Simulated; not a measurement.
In doubt: masses and optical values from hybrid runs of this build are listed as unsure (in some of the runs), which bears on the screening that GW takes from such a start.

System: MgF2 (Sellaite).

```xyz
6
Lattice="4.6250 0.0000 0.0000 0.0000 4.6250 0.0000 0.0000 0.0000 3.0520" Properties=species:S:1:pos:R:3 pbc="T T T"
Mg    0.0000    0.0000    0.0000
Mg    2.3125    2.3125    1.5260
F     1.4014    1.4014    0.0000
F     0.9111    3.7139    1.5260
F     3.2236    3.2236    0.0000
F     3.7139    0.9111    1.5260
```

The cell and positions come from the Crystallography Open Database and are kept as given unless a step says otherwise. PAW set soft_2, made with PBE.

Gaps computed with an electronic-structure code without a self-energy: HSE06 9.45 eV, r2SCAN 8.05 eV and PBE0 10.21 eV.

What gap should G0W0 on HSE06 give (4×4×6 mesh, 194 empty bands, screening to 120 eV, default PAW files)?

About 12.24 eV: on its mesh the run moves the gap from 9.45 eV by +2.79 eV. Among the scalar-relativistic levels given, PBE0 is nearest (−2.03 eV). Bands and cutoff are finite, so the gap is not at the basis limit. The miss can reach some tenths of an eV and take either sign; the mesh is an error of its own.

Measured cost of this study's runs, whether or not they are used above (MgF2, 6 atoms), all on 1 × NVIDIA H100 80GB HBM3 (shared by up to 6 runs) with 3 threads of AMD EPYC 7R13 (Zen 3), shared host:

| run | level | k-mesh | cutoff | empty bands | screening cutoff | frequencies | wall time |
| --- | --- | --- | --- | --- | --- | --- | --- |
| SCF and bands | HSE06 | 4×4×6 | 420 eV | – | – | – | 31 s |
| SCF and bands | r2SCAN | 6×6×8 | 500 eV | – | – | – | 14 s |
| G0W0 | HSE06 | 4×4×6 | 420 eV | 194 | 120 eV | contour deformation | 49 s |
| SCF and bands | PBE0 | 4×4×6 | 420 eV | – | – | – | 45 s |

[Paths, hosts, dates, memory and timing lines, banners, echoed tables and standing remarks are left out of the program output.]

[Logs are printed without paths, hosts, clocks, repeated set-up lines and the standing remarks that a program may print on its own settings, such as how far it seeks lower states.]

[Runs of the session that timed out or met a known fault of the program may be left out.]

[Cells called generated may have been cut or substituted from an entry of the Crystallography Open Database or the Materials Project.]

[Hosts, paths, dates, database ids (printed as entryN), source tags and the programs' standing remarks are cut or masked in the printed files.]
